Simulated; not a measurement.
The system is HfS2 (P-3m1), space group P-3m1.

```xyz
3
Lattice="3.5931 0.0000 0.0000 -1.7965 3.1117 0.0000 0.0000 0.0000 5.9460" Properties=species:S:1:pos:R:3 pbc="T T T"
Hf    0.0000    0.0000    0.0000
S     1.7965    1.0372    4.4969
S     0.0000    2.0744    1.4491
```

Level of theory: DFT PBEsol, scalar-relativistic, plane waves, PAW. Settings: cutoff 420 eV, 9×9×4 k-mesh, fixed occupations. With the field response the log warns that the k mesh is coarse for the force constants too, so the frequencies may not be converged. Spin-orbit coupling is left out, which can matter for the heavy elements here.

Q: What does the calculation give for the static dielectric tensor (ions relaxed, fixed cell)?

With one main axis (trigonal system), two principal values must be equal and the third, along that axis, is free. Polar modes add to the electronic screening, so the static value lies above ε∞ (9.02 on average), here by 21.65. The principal values of the static dielectric tensor (ions relaxed, fixed cell) are 5.91, 43.04 and 43.04.

Static dielectric tensor (ions relaxed, fixed cell):

```
43.04  0.00  0.00
 0.00 43.04  0.00
 0.00  0.00  5.91
```

Measured cost: 91 s on 4 threads of Arm Neoverse V2, shared host (DFPT phonons, PBEsol, HfS2, 3 atoms, k-mesh 9×9×4, cutoff 420 eV).

[Logs are printed without paths, hosts, clocks, repeated set-up lines and the standing remarks that a program may print on its own settings, such as how far it seeks lower states.]

[Hosts, paths, dates, database ids (printed as entryN), source tags and the programs' standing remarks are cut or masked in the printed files.]
